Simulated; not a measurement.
# AgO (I4_1/a): band gap by G0W0 on LDA, part 2 of 2

Aim: the quasiparticle gap of AgO (I4_1/a), starting from LDA.

LDA, then G0W0 on it, plane waves, PAW. Known limits of the many-body steps: finite bands, screening cutoff and k mesh; no spin-orbit coupling in G0W0; d shells not analysed; large ε∞ on the G0W0 mesh.

So far. Step 2 (Bands along the symmetry lines): Over mesh and path the gap is 0.162 eV, from k = Γ to k = (0.167, -0.500, -0.500). The least direct gap found is 0.468 eV, at k = (0.250, 0.250, -0.250).

In doubt: one-shot GW on d or f shells is unsure (step 3), so the values of those runs are not to be relied on.

## 3. G0W0 on the 4×4×4 mesh

G0W0 replaces the xc potential by a self-energy built once from the orbitals of the start. Levels are corrected in the window of bands that the input names, at points of the mesh.

This step: G0W0 on LDA, plane waves, PAW.

input.yaml reads:

```yaml
crystal:
  lattice:
    - [-3.4165, 3.4165, 4.561]
    - [3.4165, -3.4165, 4.561]
    - [3.4165, 3.4165, -4.561]
  atoms:
    - { symbol: Ag, position: [0.375, 0.125, 0.25] }
    - { symbol: Ag, position: [0.875, 0.125, 0.25] }
    - { symbol: Ag, position: [0.875, 0.125, 0.75] }
    - { symbol: Ag, position: [0.875, 0.625, 0.75] }
    - { symbol: Ag, position: [0.875, 0.625, 0.25] }
    - { symbol: Ag, position: [0.375, 0.625, 0.25] }
    - { symbol: Ag, position: [0.375, 0.625, 0.75] }
    - { symbol: Ag, position: [0.375, 0.125, 0.75] }
    - { symbol: O, position: [0.6008, 0.4176, 0.3428] }
    - { symbol: O, position: [0.1676, 0.3248, 0.3168] }
    - { symbol: O, position: [0.0748, 0.258, 0.6572] }
    - { symbol: O, position: [0.008, 0.8508, 0.6832] }
    - { symbol: O, position: [0.1492, 0.8324, 0.1572] }
    - { symbol: O, position: [0.5824, 0.9252, 0.1832] }
    - { symbol: O, position: [0.6752, 0.992, 0.8428] }
    - { symbol: O, position: [0.742, 0.3992, 0.8168] }
kpoints:
  mp_grid: { grid: [4, 4, 4] }
hamiltonian:
  xc: lda
  pseudopotentials: { kind: paw, source: dft }
scf:
  occupations: { method: fixed }
gw:
  n_empty_bands: 1471
  ecut_chi: 210.0
  qp_bands: [v4, c4]
  qp_kpoints: band_edges
  screening: { model: contour_deformation }
```

On the command line:

```console
$ dft run input.yaml --threads 16 --pin off --max-ram 82944MiB --backend cuda --events-out ev --progress --plain --runs-dir out --devices 1 --max-vram 78GiB
```

Numbers of over 12 decimals in the logs are rounded to 6 here.

The log of the run:

```text
GPUs: using 1 of 1 available (devices: 1).
[...]
Crystal: 16 atoms, lattice volume = 212.953 Å³
Basis set: ecut = 930 eV, 13703 PW (Γ)
Bands: 120, of which v1, the nominal top of the filled ones, is band 100 counted from 1 (99 counted from 0)
Symmetry: 8 space group operations
[...]
k-points: 14 of 64
[...]
SCF iter   1: F=—  HF=-64190.545450 eV  |F-HF|=—  |Δ(HF+E_count)|=         —  Δρ=8.46e-2  dr2=1.59e1  ethr=3.10e-3  ⟨swp⟩=4.0  Hψ=5824  notcnv=0  defer=221
[...]
SCF iter   6: F=—  HF=-64186.396498 eV  |F-HF|=—  |Δ(HF+E_count)|=   3.03e-3  Δρ=1.01e-3  dr2=3.00e-3  ethr=5.95e-6  ⟨swp⟩=2.0  Hψ=2321  notcnv=0  defer=250
[...]
SCF iter   8: F=—  HF=-64186.395587 eV  |F-HF|=—  |Δ(HF+E_count)|=   3.70e-5  Δρ=6.86e-5  dr2=1.58e-5  ethr=9.52e-8  ⟨swp⟩=2.0  Hψ=2232  notcnv=0  defer=218
[...]
SCF iter  10: F=-64186.395584 eV  HF=-64186.395584 eV  |F-HF|=1.23e-8  |Δ(HF+E_count)|=   1.52e-7  Δρ=4.17e-6  dr2=4.31e-8  ethr=5.00e-11  ⟨swp⟩=7.9  Hψ=7067  notcnv=0
SCF 1 converged in 10 iterations: F = -64186.395584 eV  dr2 = 4.31e-8
[...]
NSCF: frozen V_eff on 14 k-points
the band table was solved once the SCF had ended and its energy, with any forces and stress, was formed, with the checks that follow a solve (5792 applications of the Hamiltonian). They found nothing against the state; the energy, forces and stress were not computed again (output.eigenvalues in the input reference)
[...]
G₀W₀ screening: q 1/14
[... further progress lines ...]
[...]
SCF converged after 10 iterations
Free energy (F): -64186.395584 eV
[...]
6   104     13.9236   -23.3912    -2.8964   -26.6315  0.6191    14.2775    14.2675  root
     7    97     11.9335   -29.3733     4.3743   -24.8652  0.6103    11.7979    11.7997  root
     7    98     12.1300   -28.9472     4.2187   -24.5968  0.6216    11.9965    11.9983  root
     7    99     12.2702   -29.9137     4.0276   -25.7408  0.6313    12.1230    12.1249  root
     7   100     12.3842   -29.7306     4.0281   -25.5456  0.6379    12.2248    12.2272  root
     7   101     12.9880   -24.0879    -1.5351   -25.9216  0.6608    13.2924    13.2867  root
     7   102     13.3106   -23.1535    -2.2205   -25.7092  0.6568    13.6549    13.6458  root
     7   103     13.5663   -24.1535    -2.2571   -26.7316  0.6363    13.8957    13.8873  root
     7   104     13.9069   -23.6642    -2.7811   -26.7801  0.6199    14.2512    14.2417  root
     8    97     11.9161   -28.8084     4.2187   -24.4745  0.6103    11.7992    11.8009  root
     8    98     11.9161   -28.8084     4.2187   -24.4745  0.6103    11.7992    11.8009  root
     8    99     12.1461   -30.2638     4.1485   -25.9679  0.6215    11.9964    11.9987  root
     8   100     12.1461   -30.2638     4.1485   -25.9679  0.6215    11.9964    11.9987  root
     8   101     13.2506   -24.4663    -1.8499   -26.6314  0.6474    13.5735    13.5658  root
     8   102     13.2506   -24.4663    -1.8499   -26.6314  0.6474    13.5735    13.5658  root
     8   103     13.6489   -23.4979    -2.5305   -26.3781  0.6379    14.0092    13.9987  root
     8   104     13.6489   -23.4979    -2.5305   -26.3781  0.6379    14.0092    13.9987  root
     9    97     12.1885   -28.0367     4.2416   -23.6472  0.6315    12.0381    12.0406  root
     9    98     12.3698   -29.3323     3.9482   -25.2411  0.6386    12.2251    12.2268  root
     9    99     12.3698   -29.3323     3.9482   -25.2411  0.6386    12.2251    12.2268  root
     9   100     12.5240   -29.3046     3.7287   -25.4192  0.6470    12.3654    12.3673  root
     9   101     12.9942   -25.1408    -0.9461   -26.3363  0.6555    13.2474    13.2435  root
     9   102     13.7456   -24.3478    -2.3155   -26.9574  0.6243    14.0466    14.0396  root
     9   103     13.7456   -24.3478    -2.3155   -26.9574  0.6243    14.0466    14.0396  root
     9   104     13.8798   -23.8936    -2.5605   -26.7661  0.6270    14.1995    14.1918  root
    10    97     11.8705   -29.2164     4.2673   -24.8032  0.6144    11.7223    11.7245  root
    10    98     11.8962   -29.2818     4.0208   -25.1507  0.6151    11.7847    11.7859  root
    10    99     11.9344   -29.4018     4.0347   -25.2493  0.6210    11.8153    11.8167  root
    10   100     12.1257   -28.5512     3.7372   -24.6963  0.6298    12.0068    12.0079  root
    10   101     12.9212   -25.0440    -1.0312   -26.3488  0.6603    13.1986    13.1949  root
    10   102     13.4949   -24.2712    -2.0046   -26.5813  0.6433    13.8087    13.8003  root
    10   103     13.6099   -24.2543    -2.1807   -26.7430  0.6334    13.9267    13.9180  root
    10   104     13.7842   -24.0205    -2.4444   -26.7778  0.6241    14.1048    14.0972  root
    11    97     11.9357   -29.5257     4.4772   -24.9076  0.6087    11.7929    11.7948  root
    11    98     11.9928   -30.0688     4.1570   -25.7830  0.6164    11.8623    11.8640  root
    11    99     12.0343   -28.5890     4.4654   -23.9694  0.6201    11.8776    11.8801  root
    11   100     12.1699   -29.2567     4.0222   -25.0785  0.6303    12.0116    12.0140  root
    11   101     13.2874   -23.6046    -1.8936   -25.8061  0.6525    13.6023    13.5952  root
    11   102     13.4593   -23.9025    -2.0876   -26.3058  0.6429    13.7826    13.7751  root
    11   103     13.4878   -24.8055    -1.8926   -26.9784  0.6356    13.7754    13.7681  root
[...]
12   101     13.2636   -25.0493    -1.3971   -26.7253  0.6476    13.5471    13.5424  root
    12   102     13.3250   -24.1795    -1.9446   -26.4381  0.6457    13.6456    13.6390  root
    12   103     13.6293   -23.8891    -2.3341   -26.5429  0.6335    13.9573    13.9491  root
    12   104     13.7614   -24.2068    -2.3625   -26.8878  0.6249    14.0877    14.0799  root
    13    97     11.7612   -29.0648     4.1212   -24.8210  0.6120    11.6374    11.6386  root
    13    98     11.7612   -29.0648     4.1212   -24.8210  0.6120    11.6374    11.6386  root
    13    99     11.7758   -29.8501     4.0790   -25.6293  0.6151    11.6319    11.6340  root
    13   100     11.7758   -29.8501     4.0790   -25.6293  0.6151    11.6319    11.6340  root
    13   101     13.2081   -25.3953    -1.2649   -26.9283  0.6478    13.4801    13.4761  root
    13   102     13.2081   -25.3953    -1.2649   -26.9283  0.6478    13.4801    13.4761  root
    13   103     13.8600   -24.5940    -2.3150   -27.2007  0.6143    14.1582    14.1517  root
    13   104     13.8600   -24.5940    -2.3150   -27.2007  0.6143    14.1582    14.1517  root
```

It took 4.4 min on 1 × NVIDIA GB200 (shared by 2 runs) with 16 threads of Arm Neoverse V2, shared host; peak memory 13 GiB.

Numbers from this step:

| Quantity | Value |
| --- | --- |
| bands summed | 1571 |
| RPA ε∞ on this mesh (eigenvalues) | 14.51, 14.51, 28.56 |
| plane waves in the screening matrix | 1439 |
| q-points in the mesh | 64 |
| G0W0 gap over the corrected points | 0.6704 eV |
| k of the valence top | 0, 0, 0 |
| k of the conduction bottom | 0.25, -0.5, -0.5 |
| starting gap on the mesh | 0.2059 eV |
| Z at the valence top | 0.6535 |
| Z at the conduction bottom | 0.6603 |
| least direct G0W0 gap over the corrected points | 0.8763 eV |

Over all 14 irreducible mesh points the G0W0 gap is 0.670 eV, from k = Γ to k = (0.250, -0.500, -0.500). The LDA gap of this run on the mesh is 0.206 eV. The two states that bound the G0W0 gap lie that far apart at the start, so the correction of the gap is 0.670 − 0.206 = +0.464 eV. The start of this run differs from the step before in mesh (6×6×6 and 4×4×4), files (soft_2 PAW and hard PAW), plane-wave cutoff (420 eV and 930 eV) and occupations.

Labels follow the order of the start: v1 is the top filled band, c1 the lowest empty one; levels that stay degenerate share a row, the window can cut a multiplet, doubted levels are not marked in this list, bands outside the window were not corrected, and the list may be a part of the corrected levels. Levels before and after the correction, in eV, zero at the valence-band top of each column:

|  | conduction bottom | valence top |
| --- | --- | --- |
| Kohn-Sham | 0.21 | 0.00 |
| G0W0 | 0.67 | 0.00 |

|  | level | occupation | energy (eV) |
| --- | --- | --- | --- |
| Kohn-Sham | Γ v3 | 2 | -0.047 |
| Kohn-Sham | Γ v2-v1 | 2 | 0.000 |
| Kohn-Sham | Γ c1 | 0 | 0.936 |
| Kohn-Sham | Γ c2-c3 | 0 | 1.176 |
| Kohn-Sham | (0.25 -0.5 -0.5) v3 | 2 | -0.819 |
| Kohn-Sham | (0.25 -0.5 -0.5) v2 | 2 | -0.781 |
| Kohn-Sham | (0.25 -0.5 -0.5) v1 | 2 | -0.590 |
| Kohn-Sham | (0.25 -0.5 -0.5) c1 | 0 | 0.206 |
| Kohn-Sham | (0.25 -0.5 -0.5) c2 | 0 | 0.780 |
| Kohn-Sham | (0.25 -0.5 -0.5) c3 | 0 | 0.895 |
| G0W0 | Γ v3 | 2 | -0.035 |
| G0W0 | Γ v2-v1 | 2 | 0.000 |
| G0W0 | Γ c1 | 0 | 1.352 |
| G0W0 | Γ c2-c3 | 0 | 1.648 |
| G0W0 | (0.25 -0.5 -0.5) v3 | 2 | -0.739 |
| G0W0 | (0.25 -0.5 -0.5) v2 | 2 | -0.708 |
| G0W0 | (0.25 -0.5 -0.5) v1 | 2 | -0.517 |
| G0W0 | (0.25 -0.5 -0.5) c1 | 0 | 0.670 |
| G0W0 | (0.25 -0.5 -0.5) c2 | 0 | 1.276 |
| G0W0 | (0.25 -0.5 -0.5) c3 | 0 | 1.394 |

The parts of the quasiparticle energy for the two states that bound the G0W0 gap, in eV on the run's own scale (QP = start + Σx + Σc − Vxc, with Σc at the quasiparticle energy):

| edge | k | band | start | Σx | Σc | Vxc | Z | QP |
| --- | --- | --- | --- | --- | --- | --- | --- | --- |
| valence top | Γ | 99 | 12.715 | −30.190 | 4.112 | −25.887 | 0.653 | 12.524 |
| conduction bottom | (0.250, -0.500, -0.500) | 101 | 12.921 | −25.044 | −1.031 | −26.349 | 0.660 | 13.195 |

## 4. Side by side

Each gap is the least one over the points named; times are wall times on shared hosts, not benchmarks. A G0W0 time includes the run's own self-consistent start. Rows marked * are further runs, not shown as steps, whose inputs differ from the G0W0 step on the same start in the columns given; solver thresholds can differ too.

| level | mesh | files, cutoff | bands summed, screening | points | gap (eV) | valence top | conduction bottom | least direct gap (eV) | time |
| --- | --- | --- | --- | --- | --- | --- | --- | --- | --- |
| LDA | 6×6×6 | soft_2 PAW, 420 eV | - | mesh and path | 0.162 | Γ | (0.167, -0.500, -0.500) | 0.468 | 2.4 s |
| G0W0@LDA* | 4×4×4 | hard PAW, 930 eV | 816, 130 eV | all 14 irreducible mesh points | 0.652 | Γ | (0.250, -0.500, -0.500) | 0.875 | 91 s |
| G0W0@LDA | 4×4×4 | hard PAW, 930 eV | 1571, 210 eV | all 14 irreducible mesh points | 0.670 | Γ | (0.250, -0.500, -0.500) | 0.876 | 4.4 min |

## 5. Results

```yaml
lda_gap_over_mesh_and_path: 0.162 eV, from k = Γ to k = (0.167, -0.500, -0.500)
g0w0_lda_gap_over_all_14_irreducible_mesh_points: 0.670 eV, from k = Γ to k = (0.250, -0.500, -0.500)
gw_settings: 4×4×4 mesh, 1471 empty bands, screening to 210 eV, hard PAW files
known_limits: finite bands, screening cutoff and k mesh; no spin-orbit coupling in G0W0; d shells not analysed; large ε∞ on the G0W0 mesh
```

What this shows: Over all 14 irreducible mesh points the G0W0 gap is 0.670 eV, from k = Γ to k = (0.250, -0.500, -0.500). The LDA gap of this run on the mesh is 0.206 eV. The two states that bound the G0W0 gap lie that far apart at the start, so the correction of the gap is 0.670 − 0.206 = +0.464 eV. The valence state moves by 12.524 − 12.715 = −0.191 eV and the conduction state by 13.195 − 12.921 = +0.274 eV, on the run's own scale; with 816 bands the edge states move by −0.006 and +0.440 eV, so the split between the edges depends on the bands and cutoff. Over mesh and path, LDA puts the conduction bottom at k = (0.167, -0.500, -0.500), where no G0W0 correction was computed. The G0W0 gap over the whole zone is therefore not known from this run; at its settings it can only be equal to or under the 0.670 eV found, and no correction is carried over from another point. For the start itself the gap is 0.162 eV over mesh and path and 0.206 eV on the mesh of the G0W0 run, in runs that differ in mesh (6×6×6 and 4×4×4), files (soft_2 PAW and hard PAW), plane-wave cutoff (420 eV and 930 eV) and occupations. From 816 bands and 130 eV to 1571 bands and 210 eV the gap moves by 0.670 − 0.652 = +0.018 eV; bands and screening cutoff rise together, so their parts are not told apart. Two runs can't test a law of convergence, so the limit is not known. The G0W0 runs are scalar-relativistic. One-shot GW is known to converge slowly in bands for compounds with shallow d shells. The cell holds Ag; the filling of the d shell and its place against the gap were not analysed here. The largest eigenvalue of the RPA ε∞ is large: 29 in G0W0@LDA (4×4×4, 1571 bands) and 29 in G0W0@LDA (4×4×4, 816 bands). A coarse mesh can overstate it where a direct gap is narrow; the runs shown don't test that. No pair of G0W0 runs that differ in the mesh alone is shown (4×4×4 is a supercell whose nearest images lie 27 Å apart), so the error from the mesh is not known here. G0W0 is shown with one set of atomic data (hard PAW), so the error from the files is not known here. Failed or unusable runs on LDA in this series, left out of the table: G0W0@LDA (6×6×6 mesh, hard PAW files, 930 eV, 716 empty bands) reached its time limit after 15 min.

[Paths, hosts, dates, memory and timing lines, banners, echoed tables and standing remarks are left out of the program output.]

[Logs are printed without paths, hosts, clocks, repeated set-up lines and the standing remarks that a program may print on its own settings, such as how far it seeks lower states.]

[Runs of the session that timed out or met a known fault of the program may be left out.]

[Cells called generated may have been cut or substituted from an entry of the Crystallography Open Database or the Materials Project.]

[Hosts, paths, dates, database ids (printed as entryN), source tags and the programs' standing remarks are cut or masked in the printed files.]

[Where an RPA ε∞ is given, it is that of the G0W0 mesh and is not shown converged in it. Names of k-points follow the symmetry that the program found, which can be lower than the space group named. Band edges on a path are those of the sampled points; other points can move an edge, and change direct to indirect where valleys lie close.]

[Hybrid gaps are those of their k-mesh and are not shown converged in it.]
